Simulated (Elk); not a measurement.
# Which kernel shows the exciton? All-electron spectra of Ag3SI (Pm-3m), part 2 of 2

Aim: the absorption spectrum of Ag3SI (Pm-3m) from independent particles, RPA, two TDDFT kernels and the Bethe-Salpeter equation.

Elk 11.2.3 (patched build); PBEsol with a scissors shift, linear response and BSE, all-electron APW+lo. Known limits of the many-body steps: not at the basis limit; bindings not settled in the k mesh.

So far. Step 7 (Bootstrap kernel): ε(0) = 7.59, tallest peak 14.2 at 4.90 eV. Step 8 (Adiabatic LDA kernel): ε(0) = 6.92, tallest peak 12.4 at 5.00 eV.

## 10. BSE

Level of this step: Bethe-Salpeter equation on PBEsol with a scissors shift, all-electron APW+lo (Elk).

Light makes an electron and a hole together. The Bethe-Salpeter equation adds their screened attraction and their exchange, in a window of bands around the gap.

The input, elk.in:

```
tasks
  185
  186
  187

xctype
  22

rgkmax
  8.5

gmaxvr
  18.0

lmaxapw
  10

lmaxo
  8

nxlo
  2

lorbcnd
  .true.

autolinengy
  .true.

tshift
  .false.

ngridk
  4 4 4

vkloff
  0.05 0.15 0.25

nempty
  10

swidth
  0.00551

scissor
  0.04632

gmaxrf
  2.5

wplot
  223 100 0
  0.0 0.4099

optcomp
  1 1
  2 2
  3 3

nvbse
  4

ncbse
  4

sppath
  './'

avec
  9.2407607494 0.0000000000 0.0000000000
  0.0000000000 9.2407607494 0.0000000000
  0.0000000000 0.0000000000 9.2407607494

atoms
  3
  'Ag.in'
  3
  0.5000000000 0.5000000000 0.0000000000
  0.0000000000 0.5000000000 0.5000000000
  0.5000000000 0.0000000000 0.5000000000
  'S.in'
  1
  0.5000000000 0.5000000000 0.5000000000
  'I.in'
  1
  0.0000000000 0.0000000000 0.0000000000
```

The run is started by

```console
$ OMP_NUM_THREADS=8 elk > log
```

Numbers of over 12 decimals in the logs are rounded to 6 here.

Output:

```text
┌─────────────────────────────────┐
│ Elk code version 11.2.3 started │
└─────────────────────────────────┘

Info(readinput): the functional depends on the density's gradient
 muffin-tin radial points multiplied by    2.00000
 (not where nrmtscf is given)

┌────────────────────┐
│ Current task : 185 │
└────────────────────┘
Info(checkmt): changed muffin-tin radius of species 1 (Ag) from   2.6000 to   2.4756
Info(checkmt): changed muffin-tin radius of species 2 (S) from   2.2000 to   2.0948

Info(writehmlbse): setting up BSE Hamiltonian matrix
Info(hmlxbse): 1 of 64 k-points
Info(hmlxbse): 2 of 64 k-points
[... further progress lines ...]

Info(writehmlbse): BSE Hamiltonian matrix written to HMLBSE.OUT

┌────────────────────┐
│ Current task : 186 │
└────────────────────┘
Info(writeevbse): diagonalising the BSE Hamiltonian matrix

Info(writeevbse):
 BSE eigenvectors and eigenvalues written to EVBSE.OUT
 BSE eigenvalues written to EIGVAL_BSE.OUT

┌────────────────────┐
│ Current task : 187 │
└────────────────────┘

Info(dielectric_bse):
 dielectric tensor written to EPSILON_BSE_ij.OUT
 for components
  i = 1, j = 1
  i = 2, j = 2
  i = 3, j = 3

┌──────────────────┐
│ Elk code stopped │
└──────────────────┘
```

Run time: 2.8 min. Hardware: 8 threads of Arm Neoverse V1, shared host; peak memory 0.66 GiB; 27 min of CPU time.

ε(0) = 5.52, tallest peak 12.2 at 4.60 eV; lowest state 2.024 eV.

The ε₂, BSE has structure finer than the step of the table below, so its rows give means over 0.5 eV, whole bins alone (the curve runs from 0 to 11.1 eV). Peaks (eV: height): 4.00: 11.8, 4.60: 12.2.

Broadening 0.15 eV; scissors 1.26 eV from TB09; shifted mesh; transition window only; mean of xx, yy and zz. Limits: finite bands, cutoff and mesh; exciton not shown settled in the k mesh. ε₂, BSE against photon energy; means over each step:

```tsv
photon energy (eV)	ε₂, BSE
0.5	0.0511
1.0	0.124
1.5	0.315
2.0	1.50
2.5	1.16
3.0	4.36
3.5	7.43
4.0	10.7
4.5	10.8
5.0	7.48
5.5	5.13
6.0	3.15
6.5	2.60
7.0	1.83
7.5	1.02
8.0	0.408
8.5	0.216
9.0	0.113
9.5	0.0854
10.0	0.0601
10.5	0.0455
```

## 11. BSE, triplet (no exchange term)

elk.in, as its differences from that of step 10:

```diff
@@ -65,2 +65,5 @@
 
+hxbse
+  .false.
+
 sppath
```

The run is started by

```console
$ OMP_NUM_THREADS=8 elk > log
```

Output:

```text
┌─────────────────────────────────┐
│ Elk code version 11.2.3 started │
└─────────────────────────────────┘

Info(readinput): the functional depends on the density's gradient
 muffin-tin radial points multiplied by    2.00000
 (not where nrmtscf is given)

┌────────────────────┐
│ Current task : 185 │
└────────────────────┘
Info(checkmt): changed muffin-tin radius of species 1 (Ag) from   2.6000 to   2.4756
Info(checkmt): changed muffin-tin radius of species 2 (S) from   2.2000 to   2.0948

Info(writehmlbse): setting up BSE Hamiltonian matrix
Info(hmldbse): 1 of 64 k-points
Info(hmldbse): 2 of 64 k-points
[... further progress lines ...]

Info(writehmlbse): BSE Hamiltonian matrix written to HMLBSE.OUT

┌────────────────────┐
│ Current task : 186 │
└────────────────────┘
Info(writeevbse): diagonalising the BSE Hamiltonian matrix

Info(writeevbse):
 BSE eigenvectors and eigenvalues written to EVBSE.OUT
 BSE eigenvalues written to EIGVAL_BSE.OUT

┌────────────────────┐
│ Current task : 187 │
└────────────────────┘

Info(dielectric_bse):
 dielectric tensor written to EPSILON_BSE_ij.OUT
 for components
  i = 1, j = 1
  i = 2, j = 2
  i = 3, j = 3

┌──────────────────┐
│ Elk code stopped │
└──────────────────┘
```

Run time: 2.4 min. Hardware: 8 threads; peak memory 0.63 GiB.

The lowest triplet lies at 2.018 eV; without spin-orbit coupling triplets are dark, so no spectrum is read.

## 12. BSE, no direct term

elk.in, as its differences from that of step 11:

```diff
@@ -65,3 +65,3 @@
 
-hxbse
+hdbse
   .false.
```

The run is started by

```console
$ OMP_NUM_THREADS=8 elk > log
```

Output:

```text
┌─────────────────────────────────┐
│ Elk code version 11.2.3 started │
└─────────────────────────────────┘

Info(readinput): the functional depends on the density's gradient
 muffin-tin radial points multiplied by    2.00000
 (not where nrmtscf is given)

┌────────────────────┐
│ Current task : 185 │
└────────────────────┘
Info(checkmt): changed muffin-tin radius of species 1 (Ag) from   2.6000 to   2.4756
Info(checkmt): changed muffin-tin radius of species 2 (S) from   2.2000 to   2.0948

Info(writehmlbse): setting up BSE Hamiltonian matrix
Info(hmlxbse): 1 of 64 k-points
Info(hmlxbse): 2 of 64 k-points
[... further progress lines ...]

Info(writehmlbse): BSE Hamiltonian matrix written to HMLBSE.OUT

┌────────────────────┐
│ Current task : 186 │
└────────────────────┘
Info(writeevbse): diagonalising the BSE Hamiltonian matrix

Info(writeevbse):
 BSE eigenvectors and eigenvalues written to EVBSE.OUT
 BSE eigenvalues written to EIGVAL_BSE.OUT

┌────────────────────┐
│ Current task : 187 │
└────────────────────┘

Info(dielectric_bse):
 dielectric tensor written to EPSILON_BSE_ij.OUT
 for components
  i = 1, j = 1
  i = 2, j = 2
  i = 3, j = 3

┌──────────────────┐
│ Elk code stopped │
└──────────────────┘
```

Wall time 34 s (8 threads); peak memory 0.66 GiB.

ε(0) = 4.92, tallest peak 12.3 at 5.00 eV; lowest state 2.291 eV.

## 13. BSE, fewer transitions

elk.in, as its differences from that of step 12:

```diff
@@ -60,9 +60,6 @@
 nvbse
-  4
+  3
 
 ncbse
-  4
-
-hdbse
-  .false.
+  3
```

The run is started by

```console
$ OMP_NUM_THREADS=8 elk > log
```

Output:

```text
┌─────────────────────────────────┐
│ Elk code version 11.2.3 started │
└─────────────────────────────────┘

Info(readinput): the functional depends on the density's gradient
 muffin-tin radial points multiplied by    2.00000
 (not where nrmtscf is given)

┌────────────────────┐
│ Current task : 185 │
└────────────────────┘
Info(checkmt): changed muffin-tin radius of species 1 (Ag) from   2.6000 to   2.4756
Info(checkmt): changed muffin-tin radius of species 2 (S) from   2.2000 to   2.0948

Info(writehmlbse): setting up BSE Hamiltonian matrix
Info(hmlxbse): 1 of 64 k-points
Info(hmlxbse): 7 of 64 k-points
[... further progress lines ...]

Info(writehmlbse): BSE Hamiltonian matrix written to HMLBSE.OUT

┌────────────────────┐
│ Current task : 186 │
└────────────────────┘
Info(writeevbse): diagonalising the BSE Hamiltonian matrix

Info(writeevbse):
 BSE eigenvectors and eigenvalues written to EVBSE.OUT
 BSE eigenvalues written to EIGVAL_BSE.OUT

┌────────────────────┐
│ Current task : 187 │
└────────────────────┘

Info(dielectric_bse):
 dielectric tensor written to EPSILON_BSE_ij.OUT
 for components
  i = 1, j = 1
  i = 2, j = 2
  i = 3, j = 3

┌──────────────────┐
│ Elk code stopped │
└──────────────────┘
```

Run time: 2 min. Hardware: 8 threads; peak memory 0.63 GiB.

ε(0) = 4.73, tallest peak 11.1 at 4.60 eV; lowest state 2.025 eV.

## 14. BSE, beyond Tamm-Dancoff

elk.in, as its differences from that of step 13:

```diff
@@ -60,6 +60,9 @@
 nvbse
-  3
+  4
 
 ncbse
-  3
+  4
+
+bsefull
+  .true.
```

The run is started by

```console
$ OMP_NUM_THREADS=8 elk > log
```

Output:

```text
┌─────────────────────────────────┐
│ Elk code version 11.2.3 started │
└─────────────────────────────────┘

Info(readinput): the functional depends on the density's gradient
 muffin-tin radial points multiplied by    2.00000
 (not where nrmtscf is given)

┌────────────────────┐
│ Current task : 185 │
└────────────────────┘
Info(checkmt): changed muffin-tin radius of species 1 (Ag) from   2.6000 to   2.4756
Info(checkmt): changed muffin-tin radius of species 2 (S) from   2.2000 to   2.0948

Info(writehmlbse): setting up BSE Hamiltonian matrix
Info(hmlxbse): 1 of 64 k-points
Info(hmlxbse): 2 of 64 k-points
[... further progress lines ...]

Info(writehmlbse): BSE Hamiltonian matrix written to HMLBSE.OUT

┌────────────────────┐
│ Current task : 186 │
└────────────────────┘
Info(writeevbse): diagonalising the BSE Hamiltonian matrix

Info(writeevbse):
 BSE eigenvectors and eigenvalues written to EVBSE.OUT
 BSE eigenvalues written to EIGVAL_BSE.OUT

┌────────────────────┐
│ Current task : 187 │
└────────────────────┘

Info(dielectric_bse):
 dielectric tensor written to EPSILON_BSE_ij.OUT
 for components
  i = 1, j = 1
  i = 2, j = 2
  i = 3, j = 3

┌──────────────────┐
│ Elk code stopped │
└──────────────────┘
```

Wall time 5.4 min (8 threads); peak memory 0.71 GiB; 43 min of CPU time.

ε(0) = 5.52, tallest peak 12.2 at 4.60 eV; lowest state 2.024 eV.

## 15. BSE, more valence bands than there are

elk.in, as its differences from that of step 14:

```diff
@@ -60,3 +60,3 @@
 nvbse
-  4
+  200
 
@@ -64,5 +64,2 @@
   4
-
-bsefull
-  .true.
```

The run is started by

```console
$ OMP_NUM_THREADS=8 elk > log
```

Output:

```text
┌─────────────────────────────────┐
│ Elk code version 11.2.3 started │
└─────────────────────────────────┘

Info(readinput): the functional depends on the density's gradient
 muffin-tin radial points multiplied by    2.00000
 (not where nrmtscf is given)

┌────────────────────┐
│ Current task : 185 │
└────────────────────┘
Info(checkmt): changed muffin-tin radius of species 1 (Ag) from   2.6000 to   2.4756
Info(checkmt): changed muffin-tin radius of species 2 (S) from   2.2000 to   2.0948

Error(genidxbse): not enough valence states, reduce nvbse
```

It took 1 s on 8 threads; peak memory 0.22 GiB.

The run stopped with an error after 1 s.

The program's words: Error(genidxbse): not enough valence states, reduce nvbse

The fault put into this input: more valence bands than there are.

## 16. The spectra together

All on the shifted 4×4×4 mesh, broadened by 0.15 eV. Times are wall times on 8 threads of Arm Neoverse V1, shared host, good to a factor of about two. BSE times leave out the screening step.

```tsv
level	ε(0)	tallest peak (eV)	height	lowest state (eV)	binding (eV)	time
independent particles	7.29	5.00	13.1	-	-	6.4 s
RPA with local fields	6.84	5.00	12.3	-	-	58 s
bootstrap kernel	7.59	4.90	14.2	-	-	58 s
adiabatic LDA kernel	6.92	5.00	12.4	-	-	67 s
BSE	5.52	4.60	12.2	2.024	0.263	2.8 min
BSE, triplet (no exchange term)	-	-	-	2.018	0.269	2.4 min
BSE, no direct term	4.92	5.00	12.3	2.291	-0.004	34 s
BSE, fewer transitions	4.73	4.60	11.1	2.025	0.262	2 min
BSE, beyond Tamm-Dancoff	5.52	4.60	12.2	2.024	0.263	5.4 min
```

## 17. Results

```yaml
pbesol_gap: 0.67 eV
tb09_gap: 1.81 eV (loop not fully converged; the shift rests on it)
lowest_exciton_bse: 2.02 eV (not settled in the k mesh)
kernel_nearest_to_bse: bootstrap kernel
```

Judged by the weight under ε₂ up to 1 eV above the direct gap, bootstrap kernel comes nearest to BSE (67 % of it); the others hold 48 % (independent particles), 47 % (adiabatic LDA kernel) and 47 % (RPA with local fields). BSE puts the lowest exciton at 2.02 eV, 0.26 eV under the least direct gap on this mesh; one mesh cell's Coulomb term is 0.31 eV, so the binding is not shown settled. Local fields lower ε(0) from 7.29 to 6.84. BSE gives 5.52 from its narrow window of bands, against 4.92 without the direct term. No kernel puts its tallest peak under the direct gap; smaller peaks under it are not judged by this test. The variant «triplet (no exchange term)» moves the lowest state by −0.006 eV. The variant «no direct term» moves the lowest state by +0.267 eV. The variant «fewer transitions» moves the lowest state by under 1 meV. The variant «beyond Tamm-Dancoff» moves the lowest state by under 1 meV. The mesh is coarse, so peak shapes are jagged and only trends between levels carry over. The shifted mesh breaks the symmetry, so axes that should agree can differ.

[Paths, hosts, dates, memory and timing lines, banners, echoed tables and standing remarks are left out of the program output.]

[Logs are printed without paths, hosts, clocks, repeated set-up lines and the standing remarks that a program may print on its own settings, such as how far it seeks lower states.]

[Runs of the session that timed out or met a known fault of the program may be left out.]

[Hosts, paths, dates, database ids (printed as entryN), source tags and the programs' standing remarks are cut or masked in the printed files.]
